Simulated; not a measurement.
# GaN (P6_3mc): F_N, q = 0, part 2 of 2

One charge state (0) of a substitutional impurity in GaN (P6_3mc), run in a cell of 72 host atoms with 1 N taken out and 1 F put in.

Plane-wave PAW DFT, r2SCAN; relaxation and single points of a defect supercell.

So far: The starting structure; Geometry, r2SCAN.

## 3. Single point

Level of this step: plane-wave PAW DFT, r2SCAN; single point of a neutral defect supercell on the structure relaxed with r2SCAN; PAW set soft_1.

Defect states can disperse in a cell of this size, so the energy is taken again at a 2×2×2 shifted mesh, on the relaxed structure. This run also reports how far each state near the gap is spread.

The sampling is now a 2×2×2 shifted mesh.

Contents of q0.point/input.yaml:

```yaml
crystal:
  checkpoint: "../q0.relax.run"
  host: checkpoint
basis:
  ecutwfc: 500
  xc_grid: 2
hamiltonian:
  xc: r2scan
  pseudopotentials: { kind: paw, paw: { folder: soft_1 } }
kpoints:
  mp_grid: { grid: [2, 2, 2], shift: [0.5, 0.5, 0.5] }
scf:
  occupations: { method: fermi_dirac, width: 0.01 }
  max_iter: 100
output:
  forces: true
  eigenvalues: true
  charged_corrections:
    epsilon: [5.83, 5.83, 6.02]
    static_epsilon: [10.1, 10.1, 11.19]
    defect_position: [0.555556, 0.444444, 0.437947]
  eigenstates: { localisation: true }
  populations: true
  band_densities: [{ bands: [v1, v1] }, { bands: [c1, c1] }]
  write_density: true
  write_potential: true
  volumetric_format: npy
checkpoint:
  read: "../q0.relax.run"
  write: "../q0.point.run"
  compress: false
  write_wavefunctions: false
  write_every: 100000
```

Started as:

```bash
$ dft run input.yaml --threads 4 --pin off --max-ram 15073MiB --backend cpu --events-out ev --progress --plain --runs-dir out
```

Numbers of over 12 decimals in the logs are rounded to 6 here.

What it wrote:

```text
[...]
crystal.checkpoint: the structure is that of <dir>, a `relax` run, at its step 17: its result, under r2scan at a charge of 0 e; 72 atoms read, 0 with a starting moment; crystal.structure_sha256 for this input is
[...]
Crystal: 72 atoms, lattice volume = 818.845 Å³
Basis set: ecut = 500 eV, 20899 PW (Γ), exchange–correlation on 144×144×160 points (8 copies of the dense FFT grid, shifted against one another)
Bands: 397, of which v1, the nominal top of the filled ones, is band 325 counted from 1 (324 counted from 0)
Symmetry: 1 space group operations
[...]
k-points: 4 of 8 (time reversal used)
[...]
Stability of the state it starts from, as read at its close in the unpolarized treatment: not read negative (Ritz values of 1 − χ₀K, real part plus size of imaginary part, from 1.1 to 1.6, by its mixing steps under no symmetry)
[...]
SCF iter   8: F=-150771.457774 eV  HF=-150771.457774 eV  |F-HF|=6.58e-9  |Δ(HF+E_count)|=   3.53e-8  Δρ=1.36e-6  dr2=1.56e-8  dr2_τ=1.48e-9  ethr=1.54e-11  ⟨swp⟩=7.0  Hψ=8385  notcnv=0
SCF 1 converged in 8 iterations: F = -150771.457774 eV  dr2 = 1.56e-8
[...]
SCF converged after 8 iterations
Free energy (F): -150771.457774 eV
[...]
Internal energy: -150771.457774 eV  (E = F + TS)
E sigma→0 (E₀):  -150771.457774 eV
Fermi energy:    11.757966 eV
[...]
--- Forces (eV/Å), atoms counted from 1 ---
  atom   1  Ga    -0.00401969     0.00265859    -0.04033889
  atom   2  Ga    -0.02362390    -0.00961572     0.01553060
  [... 23 atoms left out ...]
  atom  26  Ga     0.06980963    -0.09685661    -0.00025237
  atom  27  N     -0.01941232     0.02252355    -0.00393828
  [... 5 atoms left out ...]
  atom  33  Ga     0.00741001     0.00480833     0.01188600
  atom  34  Ga    -0.01271748     0.13379112    -0.00779447
  atom  35  F     -0.00129785    -0.08908112    -0.06516952
  atom  36  N     -0.00763884    -0.00129476    -0.02533121
  [... 6 atoms left out ...]
  atom  43  N      0.00693326     0.02611128     0.02570309
  [... 14 atoms left out ...]
  atom  58  Ga    -0.06000427    -0.00781321     0.01817404
  [... 5 atoms left out ...]
  atom  64  N      0.02774925    -0.00160804     0.03024594
  [... 2 atoms left out ...]
  atom  67  N     -0.01658200     0.01733521     0.03073847
  [... 5 atoms left out ...]
  max |Σ_I F_I| component: 2.54e-3 eV/Å
--- Band table (eV) ---
[...]
[... further k-points left out ...]
--- Löwdin populations: 72 sites ---
  site symbol       q [e]
     0     Ga     12.1442
     1     Ga     12.1457
  [... 23 atoms left out ...]
    25     Ga     12.3416
    26      N      5.7991
  [... 5 atoms left out ...]
    32     Ga     12.0651
    33     Ga     12.4993
    34      F      7.4312
    35      N      5.8172
  [... 6 atoms left out ...]
    42      N      5.7937
  [... 14 atoms left out ...]
    57     Ga     12.0937
  [... 5 atoms left out ...]
    63      N      5.8121
  [... 2 atoms left out ...]
    66      N      5.8187
  [... 5 atoms left out ...]
  spilling = 0.001748 (of n_electrons = 650.000000)
--- Band densities, each state counted as filled ---
  window                                       electrons  max residual (eV)  cut levels
  bands: [v1, v1]                               2.000000             1.5e-9           0
  bands: [c1, c1]                               2.000000             1.1e-4           0
```

Elapsed: 3.3 min, on 4 threads of Arm Neoverse V1, shared host; peak memory 7.2 GiB.

Under r2SCAN at a 2×2×2 shifted mesh the largest force component on this structure is 0.13 eV/Å, so it isn't at rest in these settings.

From eigenstates.tsv, first k-point; energies on the run's zero. The participation number counts the atoms that a state is spread over, of 72; bands count from 0.

| spin | band | energy (eV) | occupation | participation | largest share on | share |
| --- | --- | --- | --- | --- | --- | --- |
| both | 319 | 8.811 | 2.00 | 41.7 | N39 | 0.06 |
| both | 320 | 8.856 | 2.00 | 44.2 | N27 | 0.05 |
| both | 321 | 8.904 | 2.00 | 38.0 | N16 | 0.04 |
| both | 322 | 9.088 | 2.00 | 46.0 | N51 | 0.03 |
| both | 323 | 9.110 | 2.00 | 44.7 | N56 | 0.03 |
| both | 324 | 10.746 | 2.00 | 8.6 | Ga34 | 0.25 |
| both | 325 | 13.166 | 0.00 | 44.7 | Ga34 | 0.06 |
| both | 326 | 13.653 | 0.00 | 34.7 | Ga26 | 0.09 |
| both | 327 | 13.937 | 0.00 | 44.0 | Ga58 | 0.07 |
| both | 328 | 14.265 | 0.00 | 56.6 | Ga58 | 0.04 |
| both | 329 | 14.331 | 0.00 | 66.4 | Ga58 | 0.02 |

Under r2SCAN at the first k-point of a 2×2×2 shifted mesh, the highest filled state is spread over 9 of 72 atoms, and the lowest empty one, 2.42 eV above it, is spread over 45 of 72 atoms.

Valence electrons by atom (Löwdin), nearest atoms first, with the excess over far atoms of the same element, which can also hold differences between inequivalent host sites (the log counts sites from 0):

| atom | distance from the centre (Å) | electrons | excess |
| --- | --- | --- | --- |
| F35 | 0.96 | 7.431 | - |
| Ga34 | 1.82 | 12.499 | 0.349 |
| Ga26 | 1.84 | 12.342 | 0.192 |
| Ga58 | 2.18 | 12.094 | -0.056 |
| Ga33 | 2.31 | 12.065 | -0.085 |
| N27 | 3.10 | 5.799 | -0.022 |
| N43 | 3.10 | 5.794 | -0.027 |
| N64 | 3.18 | 5.812 | -0.009 |

Smooth density of the highest filled band in the ac plane at fractional y = 0.444, through the centre, with atoms of Ga and N and F within 0.45 Å of it.

Values in Å⁻³, 13 rows by 16 columns, each cell a mean:
```
0.00 0.00 0.00 0.01 0.00 0.00 0.00 0.00 0.00 0.00 0.00 0.00 0.00 0.00 0.00 0.00
0.00 0.00 0.00 0.01 0.00 0.00 0.00 0.00 0.00 0.00 0.00 0.00 0.00 0.00 0.00 0.00
0.00 0.00 0.00 0.00 0.00 0.00 0.00 0.00 0.00 0.00 0.00 0.00 0.00 0.00 0.00 0.00
0.00 0.00 0.00 0.00 0.00 0.00 0.00 0.00 0.00 0.00 0.00 0.00 0.00 0.00 0.00 0.00
0.00 0.00 0.00 0.00 0.00 0.00 0.00 0.01 0.01 0.00 0.00 0.00 0.00 0.00 0.00 0.00
0.00 0.00 0.00 0.00 0.00 0.00 0.04 0.09 0.08 0.03 0.01 0.00 0.00 0.00 0.00 0.00
0.00 0.01 0.02 0.03 0.06 0.01 0.09 0.18 0.12 0.03 0.01 0.00 0.00 0.00 0.01 0.01
0.00 0.01 0.06 0.07 0.10 0.01 0.05 0.08 0.03 0.13 0.18 0.01 0.00 0.01 0.02 0.02
0.00 0.00 0.01 0.00 0.00 0.00 0.01 0.01 0.00 0.02 0.07 0.03 0.00 0.00 0.00 0.00
0.00 0.00 0.00 0.00 0.00 0.00 0.00 0.00 0.00 0.00 0.00 0.00 0.00 0.00 0.00 0.00
0.00 0.00 0.00 0.00 0.00 0.00 0.00 0.00 0.00 0.00 0.00 0.00 0.00 0.00 0.00 0.00
0.00 0.00 0.00 0.00 0.00 0.00 0.00 0.00 0.00 0.00 0.00 0.00 0.00 0.00 0.00 0.00
0.00 0.00 0.00 0.00 0.00 0.00 0.00 0.00 0.00 0.00 0.00 0.00 0.00 0.00 0.00 0.00
```
Columns run along a (9.5 Å), rows up along c (10.4 Å). Atoms in or near the plane, at fractional coordinates: Ga at (0.22, 0.25), N at (0.22, 0.44), Ga at (0.22, 0.75), N at (0.22, 0.94), Ga at (0.56, 0.21), F at (0.63, 0.39), Ga at (0.55, 0.75), N at (0.56, 0.94), Ga at (0.89, 0.25), N at (0.90, 0.44), Ga at (0.89, 0.75), N at (0.89, 0.94).

Smooth density of the lowest empty band in the ac plane at fractional y = 0.444, through the centre, with atoms of Ga and N and F within 0.45 Å of it.

Ten even steps from '0' (-0.008 Å⁻³) to '9' (0.051 Å⁻³), each cell a mean:
```
111124421111123431111123421
111124421111124531111125531
111111111111112211111112321
111111111111111111111111111
111111111111111111111111111
111110011111110011111110011
111111111111111111111111111
111111111111111111111111111
111111111111111111111111111
111111111111111111111111111
111111111112222111222111111
111111111122332111222111111
111124211122322111111114421
111136321112221113211124421
111123211111111139511112211
111111111111111113211111111
111111111111111111111111111
111110011111111111111110011
111111111111111011111111111
111111111111111111111111111
111111111111111111111111111
111111111111111111111111111
111111111111111111111111111
111111111111111111111111111
```
Columns run along a (9.5 Å), rows up along c (10.4 Å). Atoms in or near the plane, at fractional coordinates: Ga at (0.22, 0.25), N at (0.22, 0.44), Ga at (0.22, 0.75), N at (0.22, 0.94), Ga at (0.56, 0.21), F at (0.63, 0.39), Ga at (0.55, 0.75), N at (0.56, 0.94), Ga at (0.89, 0.25), N at (0.90, 0.44), Ga at (0.89, 0.75), N at (0.89, 0.94).

Valence density in the ac plane at fractional y = 0.444, through the centre, with atoms of Ga and N and F within 0.45 Å of it. It is the smooth field of the valence electrons, not physical close to the nuclei.

Ten steps, logarithmic in the rise over the least value, from '_' (0 e/Å³) to '@' (33 e/Å³), each cell a mean:
```
........--======::........--======::........--======::
..____..--++++==::..____..--==++==::..____..--==++==::
______..::--==--..______..::--==--..______..::--==--..
________..::::..__________..::::..__________..::::::..
________::++++--..________::==++--..________::==++--..
..__....==@@@@**::........==@@@@**::..____..--%%@@##::
........--####++::........--##%%++::........--##%%++::
..........::::..............::::..............::::::..
__..__________________________________....____________
______________________________________________________
__________________..........__________________________
..........::::::....::--::..____________......::::::..
........--======::..::::....____..::........::======::
..____..--++++==::......______::==++==::....--==++==--
______..::--==--..____________--**##**--..__::--==--::
________..::::....____________::==**==::____..::::::..
________::==++--..__________....::::..______::==++--..
..____..==%%@@##::..____..::++**==..______..--%%@@##::
........--##%%++::........--%%@@##::........--##%%++::
..........::::............::**##++::..........::::....
__....______________....__....::..........____________
______________________________________________________
______________________________________________________
..........::::::............::::::............::::::..
```
Columns run along a (9.5 Å), rows up along c (10.4 Å). Atoms in or near the plane, at fractional coordinates: Ga at (0.22, 0.25), N at (0.22, 0.44), Ga at (0.22, 0.75), N at (0.22, 0.94), Ga at (0.56, 0.21), F at (0.63, 0.39), Ga at (0.55, 0.75), N at (0.56, 0.94), Ga at (0.89, 0.25), N at (0.90, 0.44), Ga at (0.89, 0.75), N at (0.89, 0.94).

From the caveats of place-levels on the r2SCAN run of this state at a 2×2×2 shifted mesh, each cut to its opening words:

- charge 0: its displacements don't fall off away from the defect: farther atoms stand 0.022 Å off the host's places

## 4. Outcome

```
charge                                                                 : 0
total moment                                                           : none, the run has no spin polarisation
energy gained in the first finished relaxation of this state as set up : 3.71 eV, from the randomly displaced start
largest displacement from the ideal sites                              : 0.96 Å
neighbours of F35                                                      : Ga 1.92, Ga 1.95, Ga 2.25, N 2.55, N 2.55, Ga 2.75, N 2.78, Ga 2.79 Å
move of F35 off its site                                               : 0.96 Å
highest filled state at the first k-point                              : spread over 9 of 72 atoms
lowest empty state at the first k-point                                : 2.42 eV above it, spread over 45 of 72 atoms
```

In words: At charge 0 the cell relaxes by 3.71 eV from its start (a figure that depends in part on that start) in its first finished relaxation; after the last one (r2SCAN) atoms stand up to 0.96 Å from the ideal sites; at the first k-point the highest filled state is spread over 9 of 72 atoms and the lowest empty one lies 2.42 eV above it. place-levels (r2SCAN) holds charge 0 at 0 μB, and puts (+1/0) at 1.92 eV (no change of the lowest state) and (0/−1) at 2.80 eV (with band filling) above the valence top, with a gap of 2.35 eV. The energy fell by 3.705 eV from the randomly displaced start; against the sites as typed, F35 ends farthest off, by 0.96 Å, once the mean shift is taken out. F35 ends 0.96 Å from where it was put, so the defect's name tells the start alone. Limits: r2SCAN makes the gap too small and tends to spread out bound carriers; force components of up to 0.13 eV/Å remain in a run at the final settings.

[Logs are printed without paths, hosts, clocks, repeated set-up lines and the standing remarks that a program may print on its own settings, such as how far it seeks lower states.]

[Hosts, paths, dates, database ids (printed as entryN), source tags and the programs' standing remarks are cut or masked in the printed files.]

[A defect's name tells the site on which it was built; relaxed atoms can leave that site.]

[For some hosts the program warned that the k-mesh of the response run may be too coarse for force constants and the static dielectric constant; such warnings are not shown here.]
